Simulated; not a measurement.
**InP (F-43m) under biaxial strain in the (001) plane**

Wanted: the shifts of the zone-centre modes of InP (F-43m) with strain.

Method: DFT LDA, scalar-relativistic, plane waves, PAW; PAW set soft_1.

The database entry behind the starting cell differs from later determinations by our own check (0.1 to 0.3 % short, probably kX units), so it need not match the best structure at ambient conditions.

## 1. Starting point

The structure is cubic, space group F-43m (No. 216). The conventional cell has a = 5.861 Å, b = 5.861 Å, c = 5.861 Å, α = 90.00°, β = 90.00°, γ = 90.00°. Nearest to P lie 4 In at 2.54 Å. Nearest to In lie 4 P at 2.54 Å. Farther neighbours are not listed.

As a file:

```cif
data_structure
_symmetry_space_group_name_H-M 'P 1'
_symmetry_Int_Tables_number 1
_cell_length_a 4.1444
_cell_length_b 4.1444
_cell_length_c 4.1444
_cell_angle_alpha 60.000
_cell_angle_beta 60.000
_cell_angle_gamma 60.000
_cell_volume 50.33
loop_
_atom_site_label
_atom_site_type_symbol
_atom_site_fract_x
_atom_site_fract_y
_atom_site_fract_z
_atom_site_occupancy
P1 P 0.75000 0.75000 0.75000 1
In2 In 0.00000 0.00000 0.00000 1
```

## 2. Bringing the structure to rest

Harmonic phonons are second derivatives at a point where the forces vanish, and they are wanted at zero stress, so atoms and cell are relaxed first.

File input.yaml:

```yaml
crystal:
  lattice:
    - [0.0, 2.9305, 2.9305]
    - [2.9305, 0.0, 2.9305]
    - [2.9305, 2.9305, 0.0]
  atoms:
    - { symbol: P, position: [0.75, 0.75, 0.75] }
    - { symbol: In, position: [0.0, 0.0, 0.0] }
kpoints:
  mp_grid: { grid: [10, 10, 10] }
hamiltonian:
  xc: lda
  pseudopotentials: { kind: paw, paw: { folder: soft_1 }, xc_functional: pbe }
scf:
  occupations: { method: gaussian, width: 0.02 }
output:
  forces: true
  stress: true
  eigenvalues: true
  write_density: true
  write_potential: true
  elf: true
  volumetric_format: npy
relax:
  adjacent_minimum: "off"
  f_tol: 0.005
  max_steps: 80
  cell: { stress_tol: 0.05 }
```

Launch:

```
> dft run input.yaml --threads 4 --pin off --max-ram 10240MiB --backend cpu --events-out ev --progress --plain --runs-dir out
```

Numbers of over 12 decimals in the logs are rounded to 6 here.

The log of the run:

```text
Engine: dft, aarch64-unknown-linux-gnu
Pseudopotentials: kind: paw
Pseudopotential: P, paw, valence charge 5, recommended cutoff 420 eV (normal), soft_1/P.paw
Pseudopotential: In, paw, valence charge 13, recommended cutoff 420 eV (normal), soft_1/In.paw
Functional definition: SPW92
  exchange = slater_x
  correlation = pw_c
Crystal: 2 atoms, lattice volume = 50.333 Å³
Basis set: ecut = 420 eV, 941 PW (Γ)
Bands: 13, of which v1, the nominal top of the filled ones, is band 9 counted from 1 (8 counted from 0)
Symmetry: 24 space group operations
Space group: F-43m (ITA 216), of the structure as read, at distance tolerance 3.7e-5 Å
k-points: 47 of 1000 (time reversal used)
Non-local potential: P, projectors of the file, l = 0: 2, l = 1: 2, l = 2: 1
Non-local potential: In, projectors of the file, l = 0: 2, l = 1: 2, l = 2: 2, l = 3: 1
PAW form: soft (Blöchl's): semilocal exchange-correlation on the pseudo side does not see the compensation charge
PAW frozen core: P, regenerated for the run's functional, and the local potential with it (the file was generated under x = pbe(κ = 0.804, μ = 0.219515), c = pbe(β = 0.066725))
PAW frozen core: In, regenerated for the run's functional, and the local potential with it (the file was generated under x = pbe(κ = 0.804, μ = 0.219515), c = pbe(β = 0.066725))
PAW one-centre angular grid: P, 110 points (default); XC on 64 Gauss nodes
PAW one-centre angular grid: In, 590 points (default); XC on 64 Gauss nodes
Initial density: superposition of atomic densities (chi_scale 0.1, normalization cell, long waves kept (reshape's long-wave potential 0.00 eV rms))
Initial wavefunctions: pseudopotential atomic-orbital guess
Functional: x = slater, c = lda
SCF iter   1: F=—  HF=-6183.851426 eV  |F-HF|=—  |Δ(HF+E_count)|=         —  Δρ=3.22e-2  dr2=7.73e-1  ethr=3.10e-3  ⟨swp⟩=6.4  Hψ=4231  notcnv=0
preconditioner: auto → none  [insulator: Δε(μ)=0.809 eV  Ē_g=14.376 eV  σ=0.020 eV  W_gap=1.00  n_scr=14 (ndim 8)  ℏωp=22.2 eV  f_vac=0.000  D(μ)=0.00/eV (n_scr^D=0)  ε∞_Penn≈3.4]
SCF iter   2: F=—  HF=-6183.623914 eV  |F-HF|=—  |Δ(HF+E_count)|=   2.28e-1  Δρ=1.51e-2  dr2=9.15e-2  ethr=3.10e-3  ⟨swp⟩=3.5  Hψ=1533  notcnv=0
SCF iter   3: F=—  HF=-6183.603573 eV  |F-HF|=—  |Δ(HF+E_count)|=   2.03e-2  Δρ=5.75e-3  dr2=1.23e-2  ethr=5.08e-4  ⟨swp⟩=2.6  Hψ=1057  notcnv=0
SCF iter   4: F=—  HF=-6183.600944 eV  |F-HF|=—  |Δ(HF+E_count)|=   2.63e-3  Δρ=6.92e-4  dr2=1.12e-4  ethr=6.83e-5  ⟨swp⟩=3.1  Hψ=1210  notcnv=0
SCF iter   5: F=—  HF=-6183.600918 eV  |F-HF|=—  |Δ(HF+E_count)|=   2.58e-5  Δρ=1.38e-4  dr2=5.39e-6  ethr=6.22e-7  ⟨swp⟩=2.0  Hψ=1032  notcnv=0
SCF iter   6: F=—  HF=-6183.600913 eV  |F-HF|=—  |Δ(HF+E_count)|=   5.36e-6  Δρ=1.68e-5  dr2=1.11e-7  ethr=2.99e-8  ⟨swp⟩=2.9  Hψ=1045  notcnv=0
SCF iter   7: F=-6183.600913 eV  HF=-6183.600913 eV  |F-HF|=1.66e-9  |Δ(HF+E_count)|=   7.06e-9  Δρ=1.55e-6  dr2=1.98e-9  ethr=5.56e-10  ⟨swp⟩=11.7  Hψ=4637  notcnv=0
SCF 1 converged in 7 iterations: F = -6183.600913 eV  dr2 = 1.98e-9
  greatest PAW one-centre occupation: 0.982 electrons in one spin orbital (limit 2), on the In atom at site 1 (counted from 0), in its partial waves of l = 2
relax step   1: F+E_penalty+E_count = -6183.60091275 eV  Δ(F+E_penalty+E_count) = +0.000e0 eV  max|allowed force component| = 2.591e-16 eV/Å  Δτ_max = 0.0000 Å  P = -1.201 GPa  Ω = 50.333 Å³  (7 SCF iters, dr2 threshold 1.00e-7 eV, accepted)
Crystal: 2 atoms, lattice volume = 49.324 Å³
Initial density: handed on by an earlier stage of this run
Initial wavefunctions: those handed on with the density
iter 1 solved again at ethr=4.94e-6 eV; its pass at ethr=3.10e-3 eV (dr2=8.89e-4 eV) is discarded
SCF iter   1: F=—  HF=-6183.604573 eV  |F-HF|=—  |Δ(HF+E_count)|=         —  Δρ=1.01e-3  dr2=9.42e-4  ethr=4.94e-6  ⟨swp⟩=2.0  Hψ=4687  notcnv=0
preconditioner: auto → none  [insulator: Δε(μ)=0.600 eV  Ē_g=14.687 eV  σ=0.020 eV  W_gap=1.00  n_scr=14 (ndim 8)  ℏωp=22.4 eV  f_vac=0.005  D(μ)=0.00/eV (n_scr^D=0)  ε∞_Penn≈3.3]
SCF iter   2: F=—  HF=-6183.604288 eV  |F-HF|=—  |Δ(HF+E_count)|=   2.85e-4  Δρ=3.55e-4  dr2=6.66e-5  ethr=4.94e-6  ⟨swp⟩=2.0  Hψ=964  notcnv=0
SCF iter   3: F=—  HF=-6183.604274 eV  |F-HF|=—  |Δ(HF+E_count)|=   1.42e-5  Δρ=1.48e-4  dr2=9.03e-6  ethr=3.70e-7  ⟨swp⟩=2.1  Hψ=747  notcnv=0
SCF iter   4: F=—  HF=-6183.604274 eV  |F-HF|=—  |Δ(HF+E_count)|=   2.27e-9  Δρ=3.79e-5  dr2=6.40e-7  ethr=5.02e-8  ⟨swp⟩=1.6  Hψ=701  notcnv=0
SCF iter   5: F=-6183.604274 eV  HF=-6183.604274 eV  |F-HF|=1.98e-9  |Δ(HF+E_count)|=   7.48e-8  Δρ=4.72e-6  dr2=7.42e-9  ethr=1.11e-9  ⟨swp⟩=11.3  Hψ=4897  notcnv=0
SCF 2 converged in 5 iterations: F = -6183.604274 eV  dr2 = 7.42e-9
  Residual-converged pass: ⟨swp⟩=1.0  Hψ=801  notcnv=0  max |occ|·‖R‖ = 7.1e-9 eV (tolerance 1.0e-8 eV)  dr2=7.42e-9  dr2_onsite=1.34e-9  max |Δocc| = 9.9e-103
relax step   2: F+E_penalty+E_count = -6183.60427417 eV  Δ(F+E_penalty+E_count) = -3.361e-3 eV  max|allowed force component| = 8.211e-17 eV/Å  Δτ_max = 0.0000 Å  P = +0.193 GPa  Ω = 49.324 Å³  energy of the carried Pulay correction = +1.043e-4 eV  (5 SCF iters, dr2 threshold 2.00e-7 eV, accepted)
Crystal: 2 atoms, lattice volume = 49.462 Å³
iter 1 solved again at ethr=9.79e-8 eV; its pass at ethr=3.10e-3 eV (dr2=1.76e-5 eV) is discarded
SCF iter   1: F=—  HF=-6183.604346 eV  |F-HF|=—  |Δ(HF+E_count)|=         —  Δρ=1.39e-4  dr2=1.82e-5  ethr=9.79e-8  ⟨swp⟩=2.9  Hψ=4454  notcnv=0
preconditioner: auto → none  [insulator: Δε(μ)=0.573 eV  Ē_g=14.682 eV  σ=0.020 eV  W_gap=1.00  n_scr=14 (ndim 8)  ℏωp=22.4 eV  f_vac=0.008  D(μ)=0.00/eV (n_scr^D=0)  ε∞_Penn≈3.3]
SCF iter   2: F=—  HF=-6183.604340 eV  |F-HF|=—  |Δ(HF+E_count)|=   5.60e-6  Δρ=4.93e-5  dr2=1.35e-6  ethr=9.79e-8  ⟨swp⟩=2.0  Hψ=786  notcnv=0
SCF iter   3: F=—  HF=-6183.604340 eV  |F-HF|=—  |Δ(HF+E_count)|=   3.13e-7  Δρ=1.95e-5  dr2=1.70e-7  ethr=7.47e-9  ⟨swp⟩=2.9  Hψ=1062  notcnv=0
SCF iter   4: F=-6183.604340 eV  HF=-6183.604340 eV  |F-HF|=5.32e-9  |Δ(HF+E_count)|=   1.19e-8  Δρ=6.80e-6  dr2=1.91e-8  ethr=5.19e-10  ⟨swp⟩=10.1  Hψ=4392  notcnv=0
SCF 3 converged in 4 iterations: F = -6183.604340 eV  dr2 = 1.91e-8
relax step   3: F+E_penalty+E_count = -6183.60433983 eV  Δ(F+E_penalty+E_count) = -6.567e-5 eV  max|allowed force component| = 6.476e-17 eV/Å  Δτ_max = 0.0000 Å  P = -0.006 GPa  Ω = 49.462 Å³  energy of the carried Pulay correction = +8.999e-5 eV  (4 SCF iters, dr2 threshold 9.35e-8 eV, accepted)
Initial wavefunctions: pseudopotential atomic-orbital guess (no wavefunctions were taken with the density)
iter 1 solved again at ethr=1.23e-6 eV; its pass at ethr=3.10e-3 eV (dr2=2.22e-4 eV) is discarded
SCF iter   1: F=—  HF=-6183.604254 eV  |F-HF|=—  |Δ(HF+E_count)|=         —  Δρ=1.48e-5  dr2=3.44e-8  ethr=1.23e-6  ⟨swp⟩=3.1  Hψ=6064  notcnv=0
eigensolver tolerance schedule: the retry pair's looser diagonalisation over-reported the residual by 6459.72 of it (diagonalisation noise at an unbounded share of the residual, at the tolerance the schedule requests for it); recorded, not acted on — ethr = c·dr2/N_el stays at c = 1.0e-1
preconditioner: auto → none  [insulator: Δε(μ)=0.575 eV  Ē_g=14.681 eV  σ=0.020 eV  W_gap=1.00  n_scr=14 (ndim 8)  ℏωp=22.4 eV  f_vac=0.008  D(μ)=0.00/eV (n_scr^D=0)  ε∞_Penn≈3.3]
SCF iter   2: F=—  HF=-6183.604255 eV  |F-HF|=—  |Δ(HF+E_count)|=   1.35e-6  Δρ=7.49e-6  dr2=7.45e-9  ethr=1.91e-10  ⟨swp⟩=3.4  Hψ=1410  notcnv=0
SCF iter   3: F=—  HF=-6183.604255 eV  |F-HF|=—  |Δ(HF+E_count)|=   3.20e-9  Δρ=2.85e-6  dr2=6.26e-9  ethr=4.14e-11  ⟨swp⟩=2.0  Hψ=1034  notcnv=0
SCF iter   4: F=—  HF=-6183.604255 eV  |F-HF|=—  |Δ(HF+E_count)|=   2.07e-9  Δρ=7.68e-7  dr2=1.49e-10  ethr=3.48e-11  ⟨swp⟩=2.0  Hψ=765  notcnv=0
SCF iter   5: F=—  HF=-6183.604255 eV  |F-HF|=—  |Δ(HF+E_count)|=  5.37e-11  Δρ=2.17e-7  dr2=2.06e-11  ethr=1.00e-12  ⟨swp⟩=2.0  Hψ=988  notcnv=0
SCF iter   6: F=-6183.604255 eV  HF=-6183.604255 eV  |F-HF|=2.73e-12  |Δ(HF+E_count)|=  2.73e-12  Δρ=7.99e-8  dr2=1.14e-12  ethr=1.00e-12  ⟨swp⟩=7.4  Hψ=3310  notcnv=0
SCF 4 converged in 6 iterations: F = -6183.604255 eV  dr2 = 1.14e-12
relax step   4: F+E_penalty+E_count = -6183.60425493 eV  Δ(F+E_penalty+E_count) = +8.490e-5 eV  max|allowed force component| = 5.898e-17 eV/Å  Δτ_max = 0.0000 Å  P = -0.008 GPa  Ω = 49.462 Å³  stress off target by 7.78e-3 GPa  SCF on the basis re-selected at this cell (its energy is not comparable with the rows above)  (6 SCF iters)
basis re-selected at this cell: Δ(F+E_penalty+E_count) = +8.490e-5 eV, ΔP = -0.002 GPa vs the last step (what re-selecting the basis moved, of the pressure what is left beyond the Pulay correction that the steps carried, after the strain that the cell walked since its last selection, with what the two solves' SCF thresholds leave and, on support functions, any second-order correction that the steps lacked; it is no m [...]
SCF converged after 6 iterations
Free energy (F): -6183.604255 eV
Harris-Foulkes:  -6183.604255 eV  (|F-HF|=2.73e-12)
Internal energy: -6183.604255 eV  (E = F + TS)
E sigma→0 (E₀):  -6183.604255 eV
Fermi energy:    7.286481 eV
--- Per-component energies (eV) ---
  E_band       = -53.156011
  E_kinetic    = 289.150835
  E_local      = -1325.198426  (includes V_loc(G=0)·N_el)
  E_nonlocal   = 363.947144
  E_hartree    = 529.291297
  E_xc         = -214.136665
  E_vxc        = -151.772131  (∫ρ·V_xc dr)
  E_paw        = -4599.225457  (= ΣΔE_a)
  E_vpaw       = -287.866126  (= ΣTr[D̂ρ^β])
  E_aug_tail   = 0.000084  (compensation charges beyond the density's cutoff)
  E_ewald      = -1227.834954
  E_core_change = 0.401886  (= ΣΔE_core)
  E_smearing   = -0.000000  (= −TS)
  E_closure    = 0.000000  (closes the sum)
  Σ components = -6183.604255   (vs F -6183.604255, Δ=0.00e0)
--- Forces (eV/Å), atoms counted from 1 ---
  atom   1  P      0.00000000    -0.00000000    -0.00000000
  atom   2  In    -0.00000000     0.00000000     0.00000000
  max |Σ_I F_I| component: 6.71e-17 eV/Å
--- Stress (GPa, compression-positive) ---
       -0.007782       0.000000       0.000000
        0.000000      -0.007782       0.000000
        0.000000       0.000000      -0.007782
  P = ⅓ Tr σ = -0.0078 GPa (-0.078 kbar)
--- Band table (eV; the first three rows and the last of 47) ---
  k-point 0: bands = [... 5 lower, -4.6799, 6.9987, 6.9987, 6.9987, 7.5735, 10.9566, 10.9566, 10.9566]
  k-point 1: bands = [... 5 lower, -4.5608, 5.7768, 6.8670, 6.8670, 8.3972, 11.0256, 11.1506, 11.1506]
  k-point 2: bands = [... 5 lower, -4.2181, 4.2067, 6.5707, 6.5707, 8.7034, 11.5368, 11.5368, 11.6686]
  k-point 46: bands = [... 5 lower, -2.0982, 1.1830, 3.9780, 3.9962, 10.6614, 10.9615, 13.0406, 13.4536]
--- Relaxed structure (3 steps of the walk, 3 accepted, 1 SCFs on fresh bases) ---
  F+E_penalty+E_count = -6183.60425493 eV   max|allowed force component| = 5.898e-17 eV/Å   (the final SCF, on the basis selected at the relaxed cell)
  cell:  # Å, volume = 49.4619 Å³
    - [0, 2.913491, 2.913491]
    - [2.913491, 0, 2.913491]
    - [2.913491, 2.913491, 0]
  atoms:
    - { symbol: P, position: [0.750000, 0.750000, 0.750000] }
    - { symbol: In, position: [0, 0, 0] }
```

Elapsed: 3.2 s, on 4 threads of Arm Neoverse V2, shared host; peak memory 0.35 GiB; 11 s of CPU time.

Relaxation path:

| step | energy less that of the first step (eV) | largest force component (eV/Å) | pressure (GPa) | volume (Å³) |
| --- | --- | --- | --- | --- |
| 1 | 0.0000 | 0.0000 | -1.20 | 50.33 |
| 2 | -0.0034 | 0.0000 | 0.19 | 49.32 |
| 3 | -0.0034 | 0.0000 | -0.01 | 49.46 |
| 4* | -0.0033 | 0.0000 | -0.01 | 49.46 |

Relaxation steps marked * repeat the geometry before them on a plane-wave basis chosen anew for their cell, so energy and pressure can jump there.

Forces are held to the 24 operations that the run works with; a distortion that breaks them can't arise in this run.

| conventional cell, symmetrised | before | after | change |
| --- | --- | --- | --- |
| a (Å) | 5.861 | 5.827 | -0.6 % |
| b (Å) | 5.861 | 5.827 | -0.6 % |
| c (Å) | 5.861 | 5.827 | -0.6 % |
| volume (Å³/atom) | 25.17 | 24.73 | -1.7 % |

The relaxed structure:

```
P In
1.0
     0.00000    2.91349    2.91349
     2.91349    0.00000    2.91349
     2.91349    2.91349    0.00000
P In
1 1
Direct
  0.75000 0.75000 0.75000
  0.00000 0.00000 0.00000
```

This step gave:

```yaml
pressure: -0.007782 GPa
gap_on_the_k_mesh: 0.5747 eV
volume_per_atom: 24.73 Å³
```

Valence density in the ac plane of a cell with a along [110], b along [-110] and c along [001] of the cube at fractional y = 0.000, with atoms of P and In within 0.2 Å of it. It is the smooth field of the valence electrons, not physical close to the nuclei.

Ten steps, logarithmic in the rise over the least value, from '_' (0.02 × 1e0 e/Å³) to '@' (9.48 × 1e0 e/Å³), each cell a mean:
```
@@%%++::........::++%%@@@@##--........::--##@@
##**--..________..--**####++::..______..::++##
==--::..________..::--==--::..__________..::--
......____________..........______________....
______________________________________________
______________________________________________
______________________________________________
________........________________......________
______..::::::::..__________....::::::....____
____..::--====--::..________..----==----..____
__..::--========--::..____..::--======--::..__
....::--==::::==--::......::--==--..--==--::..
::::--====----====--::::::::--====::====--::::
++==--============--==++++==--==========--==++
%%##==------------==##%%%%**--------------**%%
@@%%++--::::::::--**%%@@@@##==::::::::::==##@@
```
Columns run along a (8.2 Å), rows up along c (5.8 Å), edges of the conventional cell, whose origin can differ from the input's. Atoms in or near the plane, at fractional coordinates: P at (0.75, 0.25), P at (0.25, 0.25), In at (0.50, 0.00), In at (0.00, 0.00).

ELF in the ac plane of a cell with a along [110], b along [-110] and c along [001] of the cube at fractional y = 0.000, with atoms of P and In within 0.2 Å of it. It is the smooth field of the valence electrons, not physical close to the nuclei.

Ten even steps from '_' (0.01) to '@' (0.85), each cell a mean:
```
__..::::::::::::::::..____::::::--::--::::::__
..::::::..____..::::::..::::::::..__..::::::::
::::::..________..::::::::::::..______..::::::
::::....________....::::::::..__________..::::
....________________........______________....
______________________________________________
________......__________________......________
______..--====--..__________..::--==--::______
____..==**%%##**==..______..--++##%%##++--____
__..==**%%%%%%%%**--..____::++##%%%%%%##++::__
..::**%%##====##%%**::....==##%%++==++%%##==..
::==##@@++____++@@##--::::++%%%%::__::%%%%++::
::--##@@##..::%%@@##--::::++%%@@==..==@@%%==::
::::==%%@@####@@%%==::::::--**@@@@##@@@@**--::
__..::++%%@@@@%%++::..__..::--##@@@@@@##--::..
____::--++****++--::______..::==******==::..__
```
Columns run along a (8.2 Å), rows up along c (5.8 Å), edges of the conventional cell, whose origin can differ from the input's. Atoms in or near the plane, at fractional coordinates: P at (0.75, 0.25), P at (0.25, 0.25), In at (0.50, 0.00), In at (0.00, 0.00).

Electrostatic potential energy in the ac plane of a cell with a along [110], b along [-110] and c along [001] of the cube at fractional y = 0.000, with atoms of P and In within 0.2 Å of it. With pseudopotentials it is smooth inside the atoms' cores, unlike the true potential.

Values in eV, 9 rows by 16 columns, each cell a mean:
```
-30 -18   4  10  10   7 -10 -28 -30 -18   4  10  10   7 -10 -28
 -4   4   9  11  11  10   6  -2  -4   4   9  11  11  10   6  -2
 10  10  11  11  11  11  10  10  10  10  11  11  11  11  10  10
 11  11  11  11  11  11  11  11  11  11  11  11  11  11  11  11
 11  11  10   9   9  10  11  11  11  11  10   9   9  10  11  11
 11  10   4 -13 -18  -1   9  11  11  10   4 -13 -18  -1   9  11
  9   8  -9 -39 -41 -21   6   9   9   8  -9 -39 -41 -21   6   9
-12  -1  -1 -24 -28  -7   1 -10 -12  -1  -1 -24 -28  -7   1 -10
-31 -22   3   6   6   5 -13 -30 -31 -22   3   6   6   5 -13 -30
```
Columns run along a (8.2 Å; values clipped at the 3rd and 97th percentile), rows up along c (5.8 Å), edges of the conventional cell, whose origin can differ from the input's. Atoms in or near the plane, at fractional coordinates: P at (0.75, 0.25), P at (0.25, 0.25), In at (0.50, 0.00), In at (0.00, 0.00).

In this step the volume went from 25.17 to 24.73 Å³/atom.

## 3. Tight relaxation

A first tight relaxation and response on 12×12×12 k points, not shown, drew a warning on the mesh, so the tight relaxation is repeated on 20×20×20 points.

File input.yaml:

```yaml
crystal:
  lattice:
    - [0.0, 2.9134906291, 2.9134906291]
    - [2.9134906291, 0.0, 2.9134906291]
    - [2.9134906291, 2.9134906291, 0.0]
  atoms:
    - { symbol: P, position: [0.75, 0.75, 0.75] }
    - { symbol: In, position: [0.0, 0.0, 0.0] }
kpoints:
  mp_grid: { grid: [20, 20, 20] }
hamiltonian:
  xc: lda
  pseudopotentials: { kind: paw, paw: { folder: soft_1 }, xc_functional: pbe }
scf:
  occupations: { method: fixed }
output:
  forces: true
  stress: true
  eigenvalues: true
relax:
  adjacent_minimum: "off"
  f_tol: 0.001
  max_steps: 60
  cell: { stress_tol: 0.01 }
```

The log of the run:

```text
[...]
Crystal: 2 atoms, lattice volume = 49.462 Å³
Basis set: ecut = 420 eV, 941 PW (Γ)
Bands: 13, of which v1, the nominal top of the filled ones, is band 9 counted from 1 (8 counted from 0)
Symmetry: 24 space group operations
[...]
k-points: 256 of 8000 (time reversal used)
[...]
k-point 255: bands = [... 5 lower, -2.0901, 1.1991, 3.9204, 3.9445, 11.1799, 11.3334, 12.4454, 13.0425]
--- Relaxed structure (1 steps of the walk, 1 accepted, 1 SCFs on fresh bases) ---
[...]
cell:  # Å, volume = 49.4619 Å³
    - [0.0, 2.9134906291, 2.9134906291]
    - [2.9134906291, 0.0, 2.9134906291]
    - [2.9134906291, 2.9134906291, 0.0]
  atoms:
    - { symbol: P, position: [0.750000, 0.750000, 0.750000] }
    - { symbol: In, position: [0.0, 0.0, 0.0] }
[key lines of the parts left out:]
SCF converged after 6 iterations
Free energy (F): -6183.604889 eV
Fermi energy:    6.998182 eV
P = ⅓ Tr σ = -0.0003 GPa (-0.003 kbar)
```

Run time: 7.7 s. Hardware: 4 threads; peak memory 0.5 GiB.

Little changed from the start: no atom moved by 0.005 Å and no cell edge by 0.1 %.

Numbers from this step:

```
pressure          : -2.90e-4 GPa
gap on the k-mesh : 0.5750 eV
```

The forces vanish by symmetry and the pressure is 0.000 GPa, within the tolerances set. The cell now holds 24.73 Å³/atom.

(Continued in part 2 of 3.)

[Logs are printed without paths, hosts, clocks, repeated set-up lines and the standing remarks that a program may print on its own settings, such as how far it seeks lower states.]

[Hosts, paths, dates, database ids (printed as entryN), source tags and the programs' standing remarks are cut or masked in the printed files.]
